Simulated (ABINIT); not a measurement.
# CaO2 (I4/mmm): G0W0 with ABINIT, start to end, part 2 of 3

How does a plane-wave GW calculation on CaO2 (I4/mmm) run from the first input to the gap?

ABINIT 10.8.3; PBEsol and many-body steps on it, plane waves. Known limits of the many-body steps: not at the basis limit; coarse k mesh.

So far. Step 2 (Ground state): The gap is indirect, with the least direct gap 0.16 eV higher.

**3. Bands along the symmetry lines**

Level of this step: DFT, PBEsol, plane waves, norm-conserving pseudopotentials (ABINIT).

The cheap functional maps the bands first; the places of the edges decide which points the dearer methods must see.

File run.abi:

```
acell 3*1.0 Angstrom
rprim 
  -1.640122151100 1.640122151100 3.357568460000
  1.640122151100 -1.640122151100 3.357568460000
  1.640122151100 1.640122151100 -3.357568460000
ntypat 2
znucl 20 8
natom 3
typat 1 2 2
xred 
  0.500000000000 0.500000000000 0.000000000000
  0.887950980000 0.887950980000 0.000000000000
  0.112049020000 0.112049020000 0.000000000000
pp_dirpath "pseudos"
pseudos "Ca.upf, O.upf"
ecut 36
iscf -2
irdden 1
kptopt 0
nkpt 76
kpt 
  0.00000000 0.00000000 0.00000000
  0.00000000 0.00000000 0.06250000
  0.00000000 0.00000000 0.12500000
  0.00000000 0.00000000 0.18750000
  0.00000000 0.00000000 0.25000000
  0.00000000 0.00000000 0.31250000
  0.00000000 0.00000000 0.37500000
  0.00000000 0.00000000 0.43750000
  0.00000000 0.00000000 0.50000000
  0.03125000 0.03125000 0.46875000
  0.06250000 0.06250000 0.43750000
  0.09375000 0.09375000 0.40625000
  0.12500000 0.12500000 0.37500000
  0.15625000 0.15625000 0.34375000
  0.18750000 0.18750000 0.31250000
  0.21875000 0.21875000 0.28125000
  0.25000000 0.25000000 0.25000000
  0.21875000 0.28125000 0.21875000
  0.18750000 0.31250000 0.18750000
  0.15625000 0.34375000 0.15625000
  0.12500000 0.37500000 0.12500000
  0.09375000 0.40625000 0.09375000
  0.06250000 0.43750000 0.06250000
  0.03125000 0.46875000 0.03125000
  0.00000000 0.50000000 0.00000000
  0.00000000 0.43750000 0.00000000
  0.00000000 0.37500000 0.00000000
  0.00000000 0.31250000 0.00000000
  0.00000000 0.25000000 0.00000000
  0.00000000 0.18750000 0.00000000
  0.00000000 0.12500000 0.00000000
  0.00000000 0.06250000 0.00000000
  0.00000000 0.00000000 0.00000000
  0.06250000 0.06250000 -0.06250000
  0.12500000 0.12500000 -0.12500000
  0.18750000 0.18750000 -0.18750000
  0.25000000 0.25000000 -0.25000000
  0.31250000 0.31250000 -0.31250000
  0.37500000 0.37500000 -0.37500000
  0.43750000 0.43750000 -0.43750000
  0.50000000 0.50000000 -0.50000000
  0.47620680 0.52379320 -0.47620680
  0.45241360 0.54758639 -0.45241360
  0.42862041 0.57137959 -0.42862041
  0.40482721 0.59517279 -0.40482721
  0.38103401 0.61896599 -0.38103401
  0.35724081 0.64275919 -0.35724081
  0.33344762 0.66655238 -0.33344762
  0.30965442 0.69034558 -0.30965442
  -0.30965442 0.30965442 0.30965442
  -0.27094762 0.27094762 0.27094762
  -0.23224081 0.23224081 0.23224081
  -0.19353401 0.19353401 0.19353401
  -0.15482721 0.15482721 0.15482721
  -0.11612041 0.11612041 0.11612041
  -0.07741360 0.07741360 0.07741360
  -0.03870680 0.03870680 0.03870680
  0.00000000 0.00000000 0.00000000
  0.00000000 0.00000000 0.50000000
  -0.01491360 0.01491360 0.50000000
  -0.02982721 0.02982721 0.50000000
  -0.04474082 0.04474082 0.50000000
  -0.05965442 0.05965442 0.50000000
  -0.07456802 0.07456802 0.50000000
  -0.08948163 0.08948163 0.50000000
  -0.10439524 0.10439524 0.50000000
  -0.11930884 0.11930884 0.50000000
  0.50000000 0.50000000 -0.11930884
  0.50000000 0.50000000 -0.16689524
  0.50000000 0.50000000 -0.21448163
  0.50000000 0.50000000 -0.26206803
  0.50000000 0.50000000 -0.30965442
  0.50000000 0.50000000 -0.35724082
  0.50000000 0.50000000 -0.40482721
  0.50000000 0.50000000 -0.45241361
  0.50000000 0.50000000 -0.50000000
istwfk *1
nband 18
nbdbuf 2
tolwfr 1e-08
nstep 40
prtwf 0
prtvol 0
indata_prefix "in"
outdata_prefix "out"
tmpdata_prefix "tmp"
```

On the command line:

```bash
$ OMP_NUM_THREADS=1 mpirun -n 8 abinit run.abi > log
```

Numbers of over 12 decimals in the logs are rounded to 6 here.

The program printed:

```text
.Version 10.8.3 of ABINIT. v10.8.2 released Aug 2026.

 Symmetries : space group I4/m m m (#139); Bravais tI (body-center tetrag.)
[... echo of the input left out ...]
== DATASET  1 ==================================================================
-   mpi_nproc: 8, omp_nthreads: 1 (-1 if OMP is not activated)

--- !DatasetInfo
iteration_state: {dtset: 1, }
dimensions: {natom: 3, nkpt: 76, mband: 18, nsppol: 1, nspinor: 1, nspden: 1, mpw: 2540, }
cutoff_energies: {ecut:  36.0, pawecutdg:  -1.0, }
electrons: {nelect:   2.20000000E+01, charge:   0.00000000E+00, occopt:   1.00000000E+00, tsmear:   1.00000000E-02, }

 Real(R)+Recip(G) space primitive vectors, cartesian coordinates (Bohr,Bohr^-1):
 R(1)= -3.0993817  3.0993817  6.3448848  G(1)=  0.0000000  0.1613225  0.0788036
 R(2)=  3.0993817 -3.0993817  6.3448848  G(2)=  0.1613225  0.0000000  0.0788036
 R(3)=  3.0993817  3.0993817 -6.3448848  G(3)=  0.1613225  0.1613225  0.0000000
 Unit cell volume ucvol=  2.4380009E+02 bohr^3
 Angles (23,13,12)=  1.32604999E+02  1.32604999E+02  6.92751587E+01 degrees

 getcut: wavevector=  0.0000  0.0000  0.0000  ngfft=  45  45  45
         ecut(hartree)=     36.000   => boxcut(ratio)=   2.11257

--- Pseudopotential description ------------------------------------------------
- Ca Generated using ONCVPSP code by D. R. Hamann
- 20.00000  10.00000  180301                  znucl, zion, pspdat
12 -116133 2 -1 1746                          pspcod,pspxc,lmax,lloc,mmax
     nproj     2     2     2
  pspatm : epsatm=   12.46101000
         --- l  ekb(1:nproj) -->
             0   10.054847    0.973777
             1    2.998958    0.458102
             2   -3.447298   -1.091650
 pspatm: atomic psp has been read  and splines computed

- O Generated using ONCVPSP code by D. R. Hamann
-  8.00000   6.00000  180301                  znucl, zion, pspdat
12 -116133 2 -1 936                           pspcod,pspxc,lmax,lloc,mmax
     nproj     2     2     1
  pspatm : epsatm=    6.22910120
         --- l  ekb(1:nproj) -->
[...]
2   -1.335834
 pspatm: atomic psp has been read  and splines computed

--------------------------------------------------------------------------------

================================================================================
 prteigrs : about to open file out_EIG
 Non-SCF case, kpt    1 (  0.00000  0.00000  0.00000), residuals and eigenvalues=
  3.08E-09  2.65E-09  7.78E-09  2.58E-09  9.43E-09  7.01E-09  1.56E-09  3.07E-09
  4.79E-09  3.06E-09  4.80E-09  3.70E-09  2.22E-09  5.65E-09  8.41E-09  4.89E-09
  3.29E-08  1.32E-07
 -1.2373E+00 -5.8574E-01 -5.3953E-01 -5.3718E-01 -5.3718E-01 -3.3263E-01
 -5.9776E-02  6.4125E-02  6.4125E-02  1.4768E-01  1.4768E-01  3.2297E-01
  3.5176E-01  3.9461E-01  4.4209E-01  4.4607E-01  4.8330E-01  4.8330E-01
 Non-SCF case, kpt    2 (  0.00000  0.00000  0.06250), residuals and eigenvalues=
[...]
8.73E-09  6.86E-09
[...]
Non-SCF case, kpt    3 (  0.00000  0.00000  0.12500), residuals and eigenvalues=
[...]
Non-SCF case, kpt   75 (  0.50000  0.50000 -0.45241), residuals and eigenvalues=
[...]
Non-SCF case, kpt   76 (  0.50000  0.50000 -0.50000), residuals and eigenvalues=
[...]
8.5837E-03  4.7400E-02  4.7400E-02  1.8955E-01  1.8955E-01  2.9744E-01
  3.0041E-01  4.1663E-01  4.5222E-01  4.7752E-01  4.7752E-01  4.9084E-01

--- !ResultsGS
iteration_state: {dtset: 1, }
comment   : Summary of ground state results
lattice_vectors:
- [ -3.0993817,   3.0993817,   6.3448848, ]
- [  3.0993817,  -3.0993817,   6.3448848, ]
- [  3.0993817,   3.0993817,  -6.3448848, ]
lattice_lengths: [   7.71167,    7.71167,    7.71167, ]
lattice_angles: [132.605, 132.605,  69.275, ] # degrees, (23, 13, 12)
lattice_volume:   2.4380009E+02
convergence: {deltae:  0.000E+00, res2:  0.000E+00, residm:  9.995E-09, diffor:  0.000E+00, }
etotal    :  -7.16637745E+01
entropy   :   0.00000000E+00
fermie    :   1.89947104E-01
cartesian_stress_tensor: null
pressure_GPa: null
xred      :
- [  5.0000E-01,   5.0000E-01,  -2.2179E-17, Ca]
- [  8.8795E-01,   8.8795E-01,  -3.9387E-17,  O]
- [  1.1205E-01,   1.1205E-01,  -4.9702E-18,  O]
cartesian_forces: null
force_length_stats: {min: null, max: null, mean: null, }

 Integrated electronic density in atomic spheres:
 ------------------------------------------------
 Atom  Sphere_radius  Integrated_density
[...]
================================================================================

 ----iterations are completed or convergence reached----

 Mean square residual over all n,k,spin=   49.815E-10; max=  99.954E-10
 reduced coordinates (array xred) for    3 atoms
[...]
0.887950980000      0.887950980000     -0.000000000000
       0.112049020000      0.112049020000     -0.000000000000

 cartesian coordinates (angstrom) at end:
    1     -0.000000    -0.000000     3.357568
    2     -0.000000     0.000000     5.962712
    3     -0.000000    -0.000000     0.752425
 length scales=  1.889726125908  1.889726125908  1.889726125908 bohr
              =  1.000000000000  1.000000000000  1.000000000000 angstroms
 prteigrs : about to open file out_EIG
 Eigenvalues (hartree) for nkpt=  76  k points:
 kpt#   1, nband= 18, wtk=  1.00000, kpt=  0.0000  0.0000  0.0000 (reduced coord)
[...]
kpt#   2, nband= 18, wtk=  1.00000, kpt=  0.0000  0.0000  0.0625 (reduced coord)
[...]
kpt#   3, nband= 18, wtk=  1.00000, kpt=  0.0000  0.0000  0.1250 (reduced coord)
[...]
kpt#  75, nband= 18, wtk=  1.00000, kpt=  0.5000  0.5000 -0.4524 (reduced coord)
[...]
0.47709    0.49283
 kpt#  76, nband= 18, wtk=  1.00000, kpt=  0.5000  0.5000 -0.5000 (reduced coord)
  -1.23660   -0.57810   -0.55383   -0.53825   -0.53825   -0.34851    0.00858    0.04740
   0.04740    0.18955    0.18955    0.29744    0.30041    0.41663    0.45222    0.47752
   0.47752    0.49084

== END DATASET(S) ==============================================================
================================================================================

 -outvars: echo values of variables after computation  --------
            nband          18
             nkpt          76
          spgroup         139
 [... the other variables as echoed above ...]

 Calculation completed.
```

The job ended after 14 s (8 MPI ranks of Arm Neoverse V1, shared host; peak memory 0.63 GiB).

Numbers from this step:

```yaml
gap: 2.756 eV
k_of_the_valence_top: 0.4048, 0.5952, -0.4048
k_of_the_conduction_bottom: 0.3125, 0.3125, -0.3125
least_direct_gap: 2.917 eV
```

The gap is 2.756 eV, −0.013 eV from the run before at this level.

The electronic bands at the labelled points (eV, zero at the top of the highest filled band):

```csv
point,band 8,band 9,band 10,band 11,band 12,band 13,band 14,band 15
Γ,-3.43,-3.43,-1.15,-1.15,3.62,4.40,5.57,6.86
halfway,-4.71,-3.76,-2.00,-0.46,4.23,6.01,6.68,6.83
X,-4.74,-3.87,-2.72,-0.70,3.94,7.12,7.44,7.61
halfway,-4.67,-4.12,-2.32,-0.96,3.54,7.12,7.59,7.61
P,-4.45,-4.45,-1.60,-1.60,3.20,7.12,7.56,7.56
halfway,-4.91,-4.40,-1.29,-1.02,3.11,6.68,7.23,7.28
N,-5.40,-4.44,-0.93,-0.24,3.00,5.69,6.45,6.93
halfway,-4.43,-3.97,-1.12,-0.71,3.68,4.85,6.66,7.10
Γ,-3.43,-3.43,-1.15,-1.15,3.62,4.40,5.57,6.86
halfway,-3.70,-3.70,-0.55,-0.55,2.92,3.29,5.90,7.05
M,-3.88,-3.88,-0.01,-0.01,2.92,3.00,6.16,7.13
halfway,-4.34,-4.09,-0.32,0.00,3.19,3.90,6.58,6.84
S,-4.82,-4.41,-0.89,-0.08,3.71,5.80,5.94,6.81
jump to S0,-4.82,-4.41,-0.89,-0.08,3.71,5.80,5.94,6.81
halfway,-4.60,-4.09,-1.32,-0.71,4.22,5.43,6.63,6.86
Γ,-3.43,-3.43,-1.15,-1.15,3.62,4.40,5.57,6.86
jump to X,-4.74,-3.87,-2.72,-0.70,3.94,7.12,7.44,7.61
halfway,-4.72,-3.98,-2.59,-0.68,3.91,7.20,7.42,7.49
R,-4.68,-4.24,-2.24,-0.61,3.84,7.17,7.27,7.45
jump to G,-4.68,-4.24,-2.24,-0.61,3.84,7.17,7.27,7.45
halfway,-4.50,-4.28,-0.58,-0.23,3.39,4.70,6.46,6.77
M,-3.88,-3.88,-0.01,-0.01,2.92,3.00,6.16,7.13
```

The electronic bands as a text plot (rows in eV, shown from -8.0 to 6.9 only; labels by their first letter):

```
    6.6 |++++++          ++++   + ++        ++++   +++++  ++++++
    6.0 | ++ +            ++++++ ++  +++++++  +++++  ++    +    +
    5.4 |+  +                  +   ++         +    +   +    +
    4.8 |                       +                   +        +
    4.1 |++++++++++              ++++       ++  ++++++++++    +
    3.5 |++        ++         +++ +++++    + +++      ++  ++++++
    2.9 |            +++++++++         ++++++                  ++
    2.3 |
    1.6 |
    1.0 |
    0.4 |
   -0.2 |    **           *****        ************       *******
   -0.8 |****  ******    **************       ***  *******  **
   -1.5 | ***        *****       *               ******    *
   -2.1 |    **     *                                    **
   -2.7 |      *****                                    *
   -3.3 |***                     ******               **
   -4.0 |  **********          ***     *******     ***  **    ***
   -4.6 |   *********************           ********    *******
   -5.2 |           **** ******        *******  **        *******
   -5.8 |      *****    ********      *       ***       **
   -6.4 |  ****                 **  **           *****
   -7.1 |**                       **                  **
   -7.7 |
         Γ        X  P      N      Γ      M   S|S     Γ|R|G     M
```

**4. Empty states on the mesh, 4×4×4 mesh, 29 bands**

The sums over transitions need many empty states on a uniform mesh; this step solves for them.

File run.abi:

```
acell 3*1.0 Angstrom
rprim 
  -1.640122151100 1.640122151100 3.357568460000
  1.640122151100 -1.640122151100 3.357568460000
  1.640122151100 1.640122151100 -3.357568460000
ntypat 2
znucl 20 8
natom 3
typat 1 2 2
xred 
  0.500000000000 0.500000000000 0.000000000000
  0.887950980000 0.887950980000 0.000000000000
  0.112049020000 0.112049020000 0.000000000000
pp_dirpath "pseudos"
pseudos "Ca.upf, O.upf"
ecut 36
ngkpt 4 4 4
nshiftk 1
shiftk 0 0 0
kptopt 1
chksymbreak 0
iscf -2
irdden 1
istwfk *1
nband 29
nbdbuf 4
tolwfr 1e-09
nstep 60
prtvol 0
indata_prefix "in"
outdata_prefix "out"
tmpdata_prefix "tmp"
```

The program printed:

```text
.Version 10.8.3 of ABINIT. v10.8.2 released Aug 2026.

 Symmetries : space group I4/m m m (#139); Bravais tI (body-center tetrag.)
[... echo of the input left out ...]
== DATASET  1 ==================================================================
-   mpi_nproc: 8, omp_nthreads: 1 (-1 if OMP is not activated)
-    --> not optimal distribution: autoparal keyword recommended in input file <--

--- !DatasetInfo
iteration_state: {dtset: 1, }
dimensions: {natom: 3, nkpt: 13, mband: 29, nsppol: 1, nspinor: 1, nspden: 1, mpw: 2540, }
cutoff_energies: {ecut:  36.0, pawecutdg:  -1.0, }
electrons: {nelect:   2.20000000E+01, charge:   0.00000000E+00, occopt:   1.00000000E+00, tsmear:   1.00000000E-02, }

 Real(R)+Recip(G) space primitive vectors, cartesian coordinates (Bohr,Bohr^-1):
 R(1)= -3.0993817  3.0993817  6.3448848  G(1)=  0.0000000  0.1613225  0.0788036
 R(2)=  3.0993817 -3.0993817  6.3448848  G(2)=  0.1613225  0.0000000  0.0788036
 R(3)=  3.0993817  3.0993817 -6.3448848  G(3)=  0.1613225  0.1613225  0.0000000
 Unit cell volume ucvol=  2.4380009E+02 bohr^3
 Angles (23,13,12)=  1.32604999E+02  1.32604999E+02  6.92751587E+01 degrees

 getcut: wavevector=  0.0000  0.0000  0.0000  ngfft=  45  45  45
         ecut(hartree)=     36.000   => boxcut(ratio)=   2.11257

--- Pseudopotential description ------------------------------------------------
- Ca Generated using ONCVPSP code by D. R. Hamann
- 20.00000  10.00000  180301                  znucl, zion, pspdat
12 -116133 2 -1 1746                          pspcod,pspxc,lmax,lloc,mmax
     nproj     2     2     2
  pspatm : epsatm=   12.46101000
         --- l  ekb(1:nproj) -->
             0   10.054847    0.973777
             1    2.998958    0.458102
             2   -3.447298   -1.091650
 pspatm: atomic psp has been read  and splines computed

- O Generated using ONCVPSP code by D. R. Hamann
-  8.00000   6.00000  180301                  znucl, zion, pspdat
12 -116133 2 -1 936                           pspcod,pspxc,lmax,lloc,mmax
     nproj     2     2     1
  pspatm : epsatm=    6.22910120
         --- l  ekb(1:nproj) -->
[...]
2   -1.335834
 pspatm: atomic psp has been read  and splines computed

--------------------------------------------------------------------------------

================================================================================
 prteigrs : about to open file out_EIG
 Non-SCF case, kpt    1 (  0.00000  0.00000  0.00000), residuals and eigenvalues=
  4.00E-10  7.49E-10  8.84E-10  5.32E-10  4.19E-10  3.28E-10  7.05E-10  1.61E-10
  3.00E-10  8.29E-10  6.93E-10  6.04E-10  1.52E-10  3.10E-10  3.59E-10  2.52E-10
  3.09E-10  7.77E-10  8.60E-10  5.20E-10  4.24E-10  2.95E-10  9.09E-10  2.97E-10
  4.33E-10  6.64E-10  2.99E-07  2.56E-06  5.13E-06
 -1.2373E+00 -5.8574E-01 -5.3953E-01 -5.3718E-01 -5.3718E-01 -3.3263E-01
 -5.9776E-02  6.4125E-02  6.4125E-02  1.4768E-01  1.4768E-01  3.2297E-01
  3.5176E-01  3.9461E-01  4.4209E-01  4.4607E-01  4.8330E-01  4.8330E-01
  6.5979E-01  7.6234E-01  9.3167E-01  9.3549E-01  9.8075E-01  9.8075E-01
  1.0056E+00  1.0056E+00  1.1379E+00  1.1815E+00  1.2356E+00
 prteigrs : prtvol=0 or 1, do not print more k-points.

--- !ResultsGS
iteration_state: {dtset: 1, }
comment   : Summary of ground state results
lattice_vectors:
- [ -3.0993817,   3.0993817,   6.3448848, ]
- [  3.0993817,  -3.0993817,   6.3448848, ]
- [  3.0993817,   3.0993817,  -6.3448848, ]
lattice_lengths: [   7.71167,    7.71167,    7.71167, ]
lattice_angles: [132.605, 132.605,  69.275, ] # degrees, (23, 13, 12)
lattice_volume:   2.4380009E+02
convergence: {deltae:  0.000E+00, res2:  0.000E+00, residm:  9.975E-10, diffor:  0.000E+00, }
etotal    :  -7.16637745E+01
entropy   :   0.00000000E+00
fermie    :   1.89947104E-01
cartesian_stress_tensor: null
pressure_GPa: null
xred      :
- [  5.0000E-01,   5.0000E-01,  -2.2179E-17, Ca]
- [  8.8795E-01,   8.8795E-01,  -3.9387E-17,  O]
- [  1.1205E-01,   1.1205E-01,  -4.9702E-18,  O]
cartesian_forces: null
force_length_stats: {min: null, max: null, mean: null, }

 Integrated electronic density in atomic spheres:
 ------------------------------------------------
 Atom  Sphere_radius  Integrated_density
[...]
================================================================================

 ----iterations are completed or convergence reached----

 Mean square residual over all n,k,spin=   46.066E-11; max=  99.753E-11
 reduced coordinates (array xred) for    3 atoms
[...]
0.887950980000      0.887950980000     -0.000000000000
       0.112049020000      0.112049020000     -0.000000000000

 cartesian coordinates (angstrom) at end:
    1     -0.000000    -0.000000     3.357568
    2     -0.000000     0.000000     5.962712
    3     -0.000000    -0.000000     0.752425
 length scales=  1.889726125908  1.889726125908  1.889726125908 bohr
              =  1.000000000000  1.000000000000  1.000000000000 angstroms
 prteigrs : about to open file out_EIG
 Eigenvalues (hartree) for nkpt=  13  k points:
 kpt#   1, nband= 29, wtk=  0.01563, kpt=  0.0000  0.0000  0.0000 (reduced coord)
  -1.23725   -0.58574   -0.53953   -0.53718   -0.53718   -0.33263   -0.05978    0.06412
   0.06412    0.14768    0.14768    0.32297    0.35176    0.39461    0.44209    0.44607
   0.48330    0.48330    0.65979    0.76234    0.93167    0.93549    0.98075    0.98075
   1.00557    1.00557    1.13795    1.18155    1.23560
 prteigrs : prtvol=0 or 1, do not print more k-points.

== END DATASET(S) ==============================================================
================================================================================

 -outvars: echo values of variables after computation  --------
            nband          29
             nkpt          13
          spgroup         139
 [... the other variables as echoed above ...]

 Calculation completed.
```

It took 5.8 s on 8 MPI ranks; peak memory 0.58 GiB; 46 s of CPU time.

Numbers from this step:

```yaml
gap: 2.935 eV
k_of_the_valence_top: 0.5, 0.5, 0.5
k_of_the_conduction_bottom: -0.25, -0.25, 0.25
least_direct_gap: 2.936 eV
k_points_computed: 13
lowest_point_of_the_top_converged_band_above_the_valence_top: 21.63 eV
```

On this mesh the gap is 2.935 eV. The earlier step found 2.769 eV, so this mesh misses an edge.

[end of part 2 of 3]

[Paths, hosts, dates, memory and timing lines, banners, echoed tables and standing remarks are left out of the program output.]

[Logs are printed without paths, hosts, clocks, repeated set-up lines and the standing remarks that a program may print on its own settings, such as how far it seeks lower states.]

[Runs of the session that timed out or met a known fault of the program may be left out.]

[Hosts, paths, dates, database ids (printed as entryN), source tags and the programs' standing remarks are cut or masked in the printed files.]

[G0W0 gaps are taken among the corrected bands and points alone; a level outside them can change the order at an edge.]

[Where the unnamed code stands beside ABINIT at settings called matched, ABINIT's density can come from a denser mesh and the files from another edition; pairs whose starting gaps differed by over 0.03 eV were left out, so agreement reads better than it is.]
